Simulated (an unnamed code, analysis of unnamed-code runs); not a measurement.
# The vacancy V_O (F centre) in SiO2 (P3_121) at charge 0, part 2 of 2

Wanted: the geometry of V_O (F centre) at charge 0 in SiO2 (P3_121), and the states that it brings. We take a cell of 216 host atoms with 1 O taken out.

unnamed code; plane-wave PAW DFT, PBE; relaxation and single points of a defect supercell.

So far. Step 2 (Relaxing the atoms, PBE): Among the atoms that came to bonding distance: Si128–Si184 2.44 Å (from 3.12).

## 3. Single point

Level of this step: plane-wave PAW DFT, PBE; single point of a neutral defect supercell on the structure relaxed with PBE (unnamed code).

This run also reports how far each state near the gap is spread.

q0.point/input.yaml reads:

```yaml
crystal:
  checkpoint: "../q0.relax_smeared.run"
  host: checkpoint
basis:
  ecutwfc: 420
  xc_grid: 2
hamiltonian:
  xc: pbe
kpoints:
  mp_grid: { grid: [1, 1, 1] }
scf:
  occupations: { method: fermi_dirac, width: 0.01 }
  max_iter: 60
output:
  forces: true
  eigenvalues: true
  charged_corrections:
    epsilon: [2.43, 2.43, 2.45]
    static_epsilon: [4.56, 4.56, 4.79]
    defect_position: [0.488387, 0.408955, 0.479242]
  eigenstates: { localisation: true }
  populations: true
  band_densities: [{ bands: [v1, v1] }, { bands: [c1, c1] }]
  write_density: true
  write_potential: true
  volumetric_format: npy
checkpoint:
  read: "../q0.relax_smeared.run"
  write: "../q0.point.run"
  compress: false
  write_wavefunctions: false
  write_every: 100000
```

On the command line:

```bash
$ dft run input.yaml --threads 4 --pin off --max-ram 18841MiB --backend cpu --events-out ev --progress --plain --runs-dir out
```

Numbers of over 12 decimals in the logs are rounded to 6 here.

The program printed:

```text
[...]
crystal.checkpoint: the structure is that of <dir>, a `relax` run, at its step 9: its result, under pbe at a charge of 0 e; 215 atoms read, 0 with a starting moment; crystal.structure_sha256 for this input is
[...]
Crystal: 215 atoms, lattice volume = 2886.937 Å³
Basis set: ecut = 420 eV, 56409 PW (Γ), exchange–correlation on 200×200×216 points (8 copies of the dense FFT grid, shifted against one another)
Bands: 788, of which v1, the nominal top of the filled ones, is band 573 counted from 1 (572 counted from 0)
Symmetry: 1 space group operations
[...]
k-points: 1
[...]
SCF iter   1: F=—  HF=-127163.176062 eV  |F-HF|=—  |Δ(HF+E_count)|=         —  Δρ=2.12e-6  dr2=8.26e-8  ethr=2.28e-11  ⟨swp⟩=4.0  Hψ=1866  notcnv=0
[...]
SCF iter   2: F=-127163.176062 eV  HF=-127163.176062 eV  |F-HF|=6.00e-9  |Δ(HF+E_count)|=   5.47e-9  Δρ=1.03e-6  dr2=2.36e-8  ethr=7.20e-12  ⟨swp⟩=8.0  Hψ=4123  notcnv=0
SCF 1 converged in 2 iterations: F = -127163.176062 eV  dr2 = 2.36e-8
[...]
SCF converged after 2 iterations
Free energy (F): -127163.176062 eV
[...]
Internal energy: -127163.176062 eV  (E = F + TS)
E sigma→0 (E₀):  -127163.176062 eV
Fermi energy:    5.041903 eV
[...]
--- Forces (eV/Å), atoms counted from 1 ---
  atom   1  Si    -0.00029843    -0.00065891    -0.00009074
  atom   2  Si     0.00001038     0.00032763    -0.00062877
  [... 23 atoms left out ...]
  atom  26  O     -0.00007519    -0.00027102     0.00080536
  [... 1 atom left out ...]
  atom  28  O      0.00026105     0.00057145     0.00053083
  [... 46 atoms left out ...]
  atom  75  Si     0.00262841     0.00058165    -0.00037181
  [... 7 atoms left out ...]
  atom  83  O     -0.00172839    -0.00019997     0.00117563
  [... 44 atoms left out ...]
  atom 128  Si    -0.00143982     0.00049888    -0.00151260
  [... 7 atoms left out ...]
  atom 136  O      0.00141052    -0.00049339    -0.00140841
  [... 3 atoms left out ...]
  atom 140  O     -0.00081832    -0.00110530     0.00094515
  [... 1 atom left out ...]
  atom 142  O      0.00081842    -0.00063394    -0.00030717
  [... 41 atoms left out ...]
  atom 184  Si     0.00164594     0.00060424     0.00146118
  [... 1 atom left out ...]
  atom 186  O      0.00028020     0.00011308    -0.00023754
  [... 29 atoms left out ...]
  max |Σ_I F_I| component: 8.31e-5 eV/Å
--- Band table (eV) ---
[...]
--- Löwdin populations: 215 sites ---
  site symbol       q [e]
     0     Si      2.2082
     1     Si      2.2073
  [... 23 atoms left out ...]
    25      O      6.7893
  [... 1 atom left out ...]
    27      O      6.7784
  [... 46 atoms left out ...]
    74     Si      2.2133
  [... 7 atoms left out ...]
    82      O      6.7832
  [... 44 atoms left out ...]
   127     Si      2.6279
  [... 7 atoms left out ...]
   135      O      6.7833
  [... 3 atoms left out ...]
   139      O      6.7809
  [... 1 atom left out ...]
   141      O      6.7815
  [... 41 atoms left out ...]
   183     Si      2.6151
  [... 1 atom left out ...]
   185      O      6.7774
  [... 29 atoms left out ...]
  spilling = 0.013458 (of n_electrons = 1146.000000)
--- Band densities, each state counted as filled ---
  window                                       electrons  max residual (eV)  cut levels
  bands: [v1, v1]                               2.000000             1.8e-9           0
  bands: [c1, c1]                               2.000000             2.0e-5           0
```

Wall time 91 s (4 threads of Arm Neoverse V1, shared host); peak memory 5 GiB; 5.9 min of CPU time.

States next to the filling edge at the first k-point, on the run's own zero (eigenstates.tsv). The participation number counts the atoms that a state is spread over, of 215; bands count from 0.

```csv
spin,band,energy (eV),occupation,participation,largest share on,share
both,567,1.929,2.00,90.1,O143,0.03
both,568,1.936,2.00,77.1,O160,0.04
both,569,1.948,2.00,77.8,O80,0.03
both,570,1.961,2.00,67.3,O207,0.03
both,571,1.983,2.00,59.5,O28,0.05
both,572,2.399,2.00,9.0,Si128,0.19
both,573,7.684,0.00,205.6,O211,0.01
both,574,8.581,0.00,15.0,Si184,0.17
both,575,8.630,0.00,19.6,Si128,0.14
both,576,8.763,0.00,48.4,Si128,0.08
both,577,8.917,0.00,120.9,O193,0.02
```

Under PBE at the zone centre alone, the highest filled state is spread over 9 of 215 atoms, and the lowest empty one, 5.29 eV above it, is spread over 206 of 215 atoms.

Löwdin populations of the atoms near the centre, and their excess over far atoms of the same element, which can also hold differences between inequivalent host sites (the log counts sites from 0):

```csv
atom,distance from the centre (Å),electrons,excess
Si184,1.24,2.615,0.407
Si128,1.37,2.628,0.420
O83,2.19,6.783,-0.005
O28,2.42,6.778,-0.010
O186,2.42,6.777,-0.011
O140,2.46,6.781,-0.008
O142,2.53,6.782,-0.007
O136,2.61,6.783,-0.005
```

Smooth density of the highest filled band in the bc plane at fractional x = 0.488, through the centre, with atoms of Si and O within 0.45 Å of it.

Ten steps, logarithmic in the rise over the least value, from '0' (0.00 Å⁻³) to '9' (0.22 Å⁻³), each cell a mean:
```
000000000000000000000000000000000000000000
000000001100000000000000000000000000000000
000000000110000000000000000000000000000000
000000000000000000000000000000000000000000
001220000011000000000000000000000000000000
000232000023200000000000000000000000000000
001231000003531000000000000000000000000000
000000011000121000000000000000000000000000
000000244223200000000000000000000000000000
000001247778620111000111000000000000000000
000000135658623565410111100000000000000000
000000001101137899853311100000000000000000
000011000001126999986211011000000000001100
001223101223663678876247544310342110001200
001220001356674134443137744420243531000000
000000000133301000110002210110000211000000
000000000000000000000000000000000000000000
000000001111000000000000000000000000000000
000000001210000000000000000000100000000000
000000000000000000000000000000000000000000
000000000000000000000000000000000000000000
000000000012000000000000000000000000000000
000000000001210000000000000000000000000000
000000000000000000000000000000000000000000
```
Columns run along b (14.9 Å), rows up along c (15.1 Å). Atoms in or near the plane, at fractional coordinates: Si at (0.20, 0.03), O at (0.28, 0.07), O at (0.41, 0.14), Si at (0.21, 0.36), O at (0.29, 0.40), Si at (0.21, 0.69), O at (0.28, 0.74), O at (0.41, 0.82), Si at (0.70, 0.03), O at (0.78, 0.06), O at (0.91, 0.15), Si at (0.69, 0.36), O at (0.77, 0.40), O at (0.91, 0.47) and more.

Smooth density of the lowest empty band in the bc plane at fractional x = 0.488, through the centre, with atoms of Si and O within 0.45 Å of it.

Ten steps, logarithmic in the rise over the least value, from '0' (0.01 × 1e-3 Å⁻³) to '9' (8.70 × 1e-3 Å⁻³), each cell a mean:
```
444445542234444444444444445543334444444444
444444314774244445555444444315874344445554
555554432563243223565555554423674244323565
455554443334553378634456555444334554277534
542333443223454368734543333444333555379833
433786233178724422213433897244268634423313
432465234258731333333331466245359851343333
433222343443211233333333334555443321344444
334333321233322222233333444543334444444444
444443214761111001123333444314784244455554
555444322540001233113444444422675144445665
455444433222203566522454444443334554266445
652342344322211456531232223443234665389834
543797244246500012210102773342378545435523
442465245348830111111210685144379843443223
444333455433421233333332222344443312444444
444444442223333444443333444432344444455444
444444313775134445554444444315762344455555
555554432564133334566555554424773343223566
455555444334553267544456554443334553488534
542433444223455379834543333344334555379724
434896244278634434413432797244258634433213
432565245369841443333432466245359962344334
443334554443312344444444334555443421344444
```
Columns run along b (14.9 Å), rows up along c (15.1 Å). Atoms in or near the plane, at fractional coordinates: Si at (0.20, 0.03), O at (0.28, 0.07), O at (0.41, 0.14), Si at (0.21, 0.36), O at (0.29, 0.40), Si at (0.21, 0.69), O at (0.28, 0.74), O at (0.41, 0.82), Si at (0.70, 0.03), O at (0.78, 0.06), O at (0.91, 0.15), Si at (0.69, 0.36), O at (0.77, 0.40), O at (0.91, 0.47) and more.

Valence density in the bc plane at fractional x = 0.488, through the centre, with atoms of Si and O within 0.45 Å of it. It is the smooth field of the valence electrons, not physical close to the nuclei.

Ten even steps from '0' (0.0 e/Å³) to '9' (6.5 e/Å³), each cell a mean:
```
000000001110000000000000000001110000000000
000000002541000000000000000003541000000000
000000000231000000000000000001342000000000
000000000000000145310000000000000000134210
001100000001000159720001110000000000159720
001453100136520001100001563100025410002210
000254200026840000000000243100137951000000
000000000001100000000000000000001210000000
000000000110000000000000000001110000000000
000000001453000000000000000003541000000000
000000000243100000000000000001342000000000
000000000000000000000000000000000000122100
001110000000000000000001000000000000269720
001474100014530000000014631000145200013310
000133200015861000000002552100259620000000
000000000001110000000000000000011100000000
000000001110000000000000000001100000000000
000000002552000000000000000014530000000000
000000000232000000000000000002431000000000
000000000000000134210000000000000000255310
001110000001000159720001110000000000268520
002562000146410012210001463100024410001100
000243100137830000000000233100137951000000
000000000001100000000000000000001210000000
```
Columns run along b (14.9 Å), rows up along c (15.1 Å). Atoms in or near the plane, at fractional coordinates: Si at (0.20, 0.03), O at (0.28, 0.07), O at (0.41, 0.14), Si at (0.21, 0.36), O at (0.29, 0.40), Si at (0.21, 0.69), O at (0.28, 0.74), O at (0.41, 0.82), Si at (0.70, 0.03), O at (0.78, 0.06), O at (0.91, 0.15), Si at (0.69, 0.36), O at (0.77, 0.40), O at (0.91, 0.47) and more.

From the caveats of place-levels on the PBE run of this state at the zone centre alone, each cut to its opening words:

- charge 0: its only k-point is the zone centre, where a defect's energies can be off by tenths of an eV or more
- charge 0: its displacements don't fall off away from the defect: farther atoms stand 0.031 Å off the host's places

## 4. What came out

```yaml
charge: 0
total_moment: none, the run has no spin polarisation
energy_gained_in_the_first_finished_relaxation_of_this_state_as_set_up: 8.99 eV, from the randomly displaced start
largest_displacement_from_the_ideal_sites: 0.56 Å
atoms_nearest_to_the_centre: Si 1.24, Si 1.37, O 2.19, O 2.42, O 2.42, O 2.46 Å
highest_filled_state_at_the_first_k_point: spread over 9 of 215 atoms
lowest_empty_state_at_the_first_k_point: 5.29 eV above it, spread over 206 of 215 atoms
```

At charge 0 the cell relaxes by 8.99 eV from its start (a figure that depends in part on that start) in its first finished relaxation; after the last one (PBE) atoms stand up to 0.56 Å from the ideal sites; at the first k-point the highest filled state is spread over 9 of 215 atoms and the lowest empty one lies 5.29 eV above it. place-levels (PBE) holds charge 0 at 0 μB. The energy fell by 8.993 eV from the randomly displaced start; against the sites as typed, O83 ends farthest off, by 0.56 Å, once the mean shift is taken out. Keep in mind: PBE makes the gap too small and tends to spread out bound carriers.

[Logs are printed without paths, hosts, clocks, repeated set-up lines and the standing remarks that a program may print on its own settings, such as how far it seeks lower states.]

[Hosts, paths, dates, database ids (printed as entryN), source tags and the programs' standing remarks are cut or masked in the printed files.]

[A defect's name tells the site on which it was built; relaxed atoms can leave that site.]

[For some hosts the program warned that the k-mesh of the response run may be too coarse for force constants and the static dielectric constant; such warnings are not shown here.]
